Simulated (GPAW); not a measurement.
**Energy-loss spectra of GeBi3 at finite momentum**

Aim: the loss function of GeBi3 against energy and momentum transfer, as electron energy-loss or inelastic X-ray scattering sees it.

Method: DFT, PBE, plane-wave PAW (GPAW data sets), scalar-relativistic, RPA, finite momentum transfer, in GPAW 26.7.0.

## (1) Starting point

It takes space group Fm-3m (No. 225, cubic). The conventional cell has a = 7.734 Å, b = 7.734 Å, c = 7.734 Å, α = 90.00°, β = 90.00°, γ = 90.00°. Nearest to Bi lie 8 Bi at 3.35 Å. Bi has 4 Ge at 3.35 Å and 4 Bi at 3.35 Å nearest. Ge has 8 Bi at 3.35 Å nearest. Farther neighbours are not listed.

Structure file:

```
Bi Ge
1.0
     0.00000    3.86682    3.86682
     3.86682    0.00000    3.86682
     3.86682    3.86682    0.00000
Bi Ge
3 1
Direct
  0.50000 0.50000 0.50000
  0.75000 0.75000 0.75000
  0.25000 0.25000 0.25000
  0.00000 0.00000 0.00000
```

## (2) Ground state

First the ground state: is it a metal or has it a gap?

This step: DFT, PBE, plane-wave PAW (GPAW data sets), scalar-relativistic, ground state (GPAW 26.7.0).

The input, gs.py:

```python
from ase import Atoms
from ase.dft.bandgap import bandgap
from gpaw import GPAW, PW, FermiDirac

atoms = Atoms(['Bi', 'Bi', 'Bi', 'Ge'],
              cell=[[0.000000000000, 3.866821000000, 3.866821000000],
                    [3.866821000000, 0.000000000000, 3.866821000000],
                    [3.866821000000, 3.866821000000, 0.000000000000]],
              scaled_positions=[[0.500000000000, 0.500000000000, 0.500000000000],
                                [0.750000000000, 0.750000000000, 0.750000000000],
                                [0.250000000000, 0.250000000000, 0.250000000000],
                                [0.000000000000, 0.000000000000, 0.000000000000]],
              pbc=[True, True, True])
atoms.calc = GPAW(mode=PW(450), xc='PBE', kpts={'size': (5, 5, 5), 'gamma': True},
                  occupations=FermiDirac(0.05), maxiter=150, txt='gs.txt')
print('energy (eV)', atoms.get_potential_energy())
print('Fermi level (eV)', atoms.calc.get_fermi_level())
print('valence electrons', atoms.calc.get_number_of_electrons())
print('gap (eV)', bandgap(atoms.calc, output=None)[0])
print('direct gap (eV)', bandgap(atoms.calc, direct=True, output=None)[0])
atoms.calc.write('gs.gpw')
```

The run is started by

```sh
> OMP_NUM_THREADS=1 python gs.py
```

Numbers of over 12 decimals in the logs are rounded to 6 here.

Output:

```text
__  _  _
 | _ |_)|_||  |
 |__||  | ||/\| - 26.7.0

Versions:
  Python: 3.12.14
  ASE:    3.29.0
  Numpy:  2.5.5
  Scipy:  1.18.1
  Libxc:  7.0.0

Input parameters:
  mode=PW(ecut=450.000000),
  kpts=MonkhorstPack(size=(5, 5, 5), gamma=True),
  maxiter=150,
  occupations=Occupations(name='fermi-dirac', width=0.05, fixmagmom=False),
  xc=XC(name='PBE')

Diagonalizing LCAO Hamiltonian
Converting LCAO to pw mode

[...]
| band index |      eig [eV] | occ [0-2] |
|          0 |       -15.892 |     2.000 |
|        ... |               |           |
|         20 |         5.036 |     2.000 |
|         21 |         5.036 |     2.000 |
[...]
|         29 |        11.093 |     0.000 |
|         30 |        12.993 |     0.000 |

No gap
No difference between direct/indirect transitions

--- standard output ---
energy (eV) -17.629366
Fermi level (eV) 7.688020
valence electrons 49.0
gap (eV) 0.0
direct gap (eV) 0.0
[key lines of the parts left out:]
Converged in 9 steps
Free energy:     -17.642199
dipole moment: (-25.368546, -25.368546, -25.368546)  # |e|*Ang
```

Wall time 18 s (1 thread of Arm Neoverse V1, shared host); peak memory 0.17 GiB.

This step gave:

| Item | Value |
| --- | --- |
| energy | -17.63 eV |
| Fermi energy | 7.688 eV |
| electrons | 49 |

There are states at the Fermi level within the smearing, so the occupations stay smeared.

## (3) Bands for the response

At the fixed density, many empty bands are solved on the mesh of the response, since the spectrum sums over them.

This step: DFT, PBE, plane-wave PAW (GPAW data sets), scalar-relativistic, bands at fixed density (GPAW 26.7.0).

The input, nscf.py:

```python
from ase.dft.bandgap import bandgap
from gpaw import GPAW, FermiDirac

calc = GPAW('gs.gpw').fixed_density(kpts={'size': (8, 8, 8), 'gamma': True}, nbands=85, convergence={'bands': 79},
                                    occupations=FermiDirac(0.05), txt='nscf.txt')
print('gap (eV)', bandgap(calc, output=None)[0])
print('direct gap (eV)', bandgap(calc, direct=True, output=None)[0])
print('top band over the Fermi level (eV)', min(calc.get_eigenvalues(kpt=k)[78] for k in range(len(calc.get_ibz_k_points()))) - calc.get_fermi_level())
calc.write('full.gpw', mode='all')
```

The run is started by

```sh
> OMP_NUM_THREADS=1 python nscf.py
```

Output:

```text
Diagonalizing LCAO Hamiltonian
Converting LCAO to pw mode
convergence criteria:
- Maximum integral of absolute [eigenst]ate change: 4e-08 eV^2 / valence electron
maximum number of iterations: 150

SCF iterations
|iter     |      energy | eigst |  dens |
|iter:   1||             | +3.45 |       |
|iter:   2||             | +2.23 |       |
|iter:   3||             | +1.27 |       |
[...]
|iter:  15||             | -6.67 |       |
|iter:  16||             | -7.18 |       |
|iter:  17||             | -7.46c|       |
SCF steps: 17
  __  _  _
 | _ |_)|_||  |
 |__||  | ||/\| - 26.7.0

Versions:
  Python: 3.12.14
  ASE:    3.29.0
  Numpy:  2.5.5
  Scipy:  1.18.1
  Libxc:  7.0.0

Input parameters:
  mode=PW(ecut=450.000000),
  convergence={'bands': 79},
  gpts=array([27, 27, 27]),
  kpts=MonkhorstPack(size=(8, 8, 8), gamma=True),
  maxiter=150,
  nbands=85,
  occupations=Occupations(name='fermi-dirac', width=0.05, fixmagmom=False),
  parallel={},
  xc=XC(name='PBE')

--- standard output ---
gap (eV) 0.0
direct gap (eV) 0.0
top band over the Fermi level (eV) 27.524846
```

The job ended after 3.6 min (1 thread; peak memory 0.29 GiB).

## (4) Loss at finite momentum

At finite momentum transfer the loss function −Im 1/ε shows plasmons and single-particle transitions.

This step: DFT, PBE, plane-wave PAW (GPAW data sets), scalar-relativistic, RPA, finite momentum transfer (GPAW 26.7.0).

The input, eels.py:

```python
import numpy as np
from gpaw.response.df import DielectricFunction

df = DielectricFunction('full.gpw', frequencies={'type': 'nonlinear', 'domega0': 0.03, 'omega2': 8},
                        ecut=50,
                        eta=0.1,
                        nbands=79,
                        txt='df.txt')
for i, q_c in enumerate([[0.1250000000, 0.1250000000, 0.0000000000], [0.2500000000, 0.2500000000, 0.0000000000], [0.3750000000, 0.3750000000, 0.0000000000], [0.5000000000, 0.5000000000, 0.0000000000]]):
    df.get_eels_spectrum(xc='RPA', q_c=np.array(q_c), filename=f'eels_{i}.csv')
```

The run is started by

```sh
> OMP_NUM_THREADS=1 python eels.py
```

Output:

```text
Using integrator: PointIntegrator
NonLinearFrequencyDescriptor(from 0.000 to 54.352 eV, 476 points)
Nonperiodic BCs:  [False False False]
Using integrator: PointIntegrator
NonLinearFrequencyDescriptor(from 0.000 to 54.352 eV, 476 points)
Nonperiodic BCs:  [False False False]
Using integrator: PointIntegrator

Calculating chi0 body with:
    Ground state adapter containing:
    Number of spins: 1
    Number of kpoints: 512
    Number of irreducible kpoints: 29
    Number of completely occupied states: 21
    Number of partially occupied states: 28

    Linear response parametrization:
    q_c: [0.125, 0.125, 0.0]
    Number of frequency points: 476
    Planewave cutoff: 50.0
    Number of bands: 79
    Number of planewaves: 89
    Broadening (eta): 0.1

Integrating chi0 body.

Symmetries of q_c:
    Direct symmetries (Uq -> q): 8
    Indirect symmetries (TUq -> q): 0
In total 8 allowed symmetries.

100 groups of equivalent kpoints. 80.46875% reduction.

Integral kind: spectral function
```

Wall time 3.7 min (1 thread); peak memory 0.41 GiB.

This step gave:

| Quantity | Value |
| --- | --- |
| centre of weight of the strongest loss peak in the window | 16.41 eV |

The loss function −Im 1/ε(q,E) has structure finer than the step of the table below, so its rows give means over 1 eV, whole bins alone (the curve runs from 0 to 27.5 eV). Peaks (eV: height): q = 0.20 Å⁻¹ 16.7: 3.77; q = 0.41 Å⁻¹ 16.7: 3.67; q = 0.61 Å⁻¹ 7.6: 0.805, 17.2: 3.45, 27.3: 0.776; q = 0.81 Å⁻¹ 8.1: 0.672, 18.5: 3.06, 27.3: 0.815.

The momentum lies along (0.00, 0.00, 1.00); shown as far as the bands summed reach, 27 eV; sum at mesh points, not converged in k. Loss function −Im 1/ε(q,E) against energy loss; means over each step:

| energy loss (eV) | q = 0.20 Å⁻¹ | q = 0.41 Å⁻¹ | q = 0.61 Å⁻¹ | q = 0.81 Å⁻¹ |
| --- | --- | --- | --- | --- |
| 1 | 0.00675 | 0.00759 | 0.0125 | 0.0123 |
| 2 | 0.0136 | 0.0236 | 0.0228 | 0.0233 |
| 3 | 0.0327 | 0.0306 | 0.0421 | 0.0449 |
| 4 | 0.0371 | 0.0487 | 0.0587 | 0.0676 |
| 5 | 0.0601 | 0.0526 | 0.0761 | 0.103 |
| 6 | 0.117 | 0.0883 | 0.109 | 0.158 |
| 7 | 0.130 | 0.303 | 0.272 | 0.215 |
| 8 | 0.203 | 0.305 | 0.477 | 0.524 |
| 9 | 0.246 | 0.264 | 0.343 | 0.317 |
| 10 | 0.486 | 0.367 | 0.303 | 0.309 |
| 11 | 0.728 | 0.499 | 0.336 | 0.305 |
| 12 | 1.05 | 0.703 | 0.395 | 0.363 |
| 13 | 1.31 | 0.947 | 0.617 | 0.425 |
| 14 | 1.72 | 1.44 | 0.864 | 0.518 |
| 15 | 2.26 | 1.89 | 1.35 | 0.763 |
| 16 | 3.02 | 2.81 | 2.02 | 1.23 |
| 17 | 3.17 | 3.30 | 3.06 | 1.90 |
| 18 | 1.99 | 2.38 | 2.93 | 2.26 |
| 19 | 0.974 | 1.26 | 1.81 | 2.64 |
| 20 | 0.514 | 0.615 | 0.929 | 1.65 |
| 21 | 0.301 | 0.373 | 0.563 | 1.07 |
| 22 | 0.212 | 0.250 | 0.332 | 0.563 |
| 23 | 0.172 | 0.191 | 0.241 | 0.357 |
| 24 | 0.298 | 0.306 | 0.339 | 0.414 |
| 25 | 0.408 | 0.423 | 0.459 | 0.513 |
| 26 | 0.376 | 0.395 | 0.423 | 0.461 |

## (5) One more variant

In this try the input is made faulty on purpose, to show what that does.

The input, eels.py:

```python
import numpy as np
from gpaw.response.df import DielectricFunction

df = DielectricFunction('full.gpw', frequencies={'type': 'nonlinear', 'domega0': 0.03, 'omega2': 8},
                        ecut=50,
                        eta=0.1,
                        nbands=79,
                        txt='df.txt')
for i, q_c in enumerate([[0.0137000000, 0.0000000000, 0.0000000000]]):
    df.get_eels_spectrum(xc='RPA', q_c=np.array(q_c), filename=f'eels_{i}.csv')
```

The run is started by

```sh
> OMP_NUM_THREADS=1 python eels.py
```

Output:

```text
Using integrator: PointIntegrator
NonLinearFrequencyDescriptor(from 0.000 to 54.352 eV, 476 points)
Nonperiodic BCs:  [False False False]
Using integrator: PointIntegrator
NonLinearFrequencyDescriptor(from 0.000 to 54.352 eV, 476 points)
Nonperiodic BCs:  [False False False]
Using integrator: PointIntegrator

Calculating chi0 body with:
    Ground state adapter containing:
    Number of spins: 1
    Number of kpoints: 512
    Number of irreducible kpoints: 29
    Number of completely occupied states: 21
    Number of partially occupied states: 28

    Linear response parametrization:
    q_c: [0.0137, 0.0, 0.0]
    Number of frequency points: 476
    Planewave cutoff: 50.0
    Number of bands: 79
    Number of planewaves: 95
    Broadening (eta): 0.1

Integrating chi0 body.

Symmetries of q_c:
    Direct symmetries (Uq -> q): 6
    Indirect symmetries (TUq -> q): 0
In total 6 allowed symmetries.

120 groups of equivalent kpoints. 76.5625% reduction.

Integral kind: spectral function

--- standard output ---
[traceback left out]
ValueError: Requested k-point is not on the grid. Please check that your q-points of interest are commensurate with the k-point grid.
```

Elapsed: 1.9 s, on 1 thread; peak memory 0.35 GiB.

The run ended with an error.

The program's message: “ValueError: Requested k-point is not on the grid. Please check that your q-points of interest are commensurate with the k-point grid.”

The fault put into the input: a momentum transfer that is no difference of mesh points.

The cure is to go back to the base run's input.

## (6) Results

```
centre of weight of the strongest loss peak in the window (loss at finite momentum, q = 0.20 per Å) : 16.4 eV
```

What this shows: At q = 0.20 Å⁻¹ the loss function has distinct maxima near 14.3 eV, 15.8 eV and 16.7 eV. Loss at finite momentum: the centre of weight of the main loss peak, taken over the points above half height, moves from 16.4 eV at q = 0.20 Å⁻¹ to 18.5 eV at 0.81 Å⁻¹. Heights and fine structure depend on the k-mesh and the broadening typed. Spin-orbit coupling is left out although heavy atoms are present. The window ends at 27 eV, and stronger loss can lie above it. 

[Machine, clock and banner lines and Python warnings are left out of the logs.]

[Logs are printed without paths, hosts, clocks, repeated set-up lines and the standing remarks that a program may print on its own settings, such as how far it seeks lower states.]

[Hosts, paths, dates, database ids (printed as entryN), source tags and the programs' standing remarks are cut or masked in the printed files.]
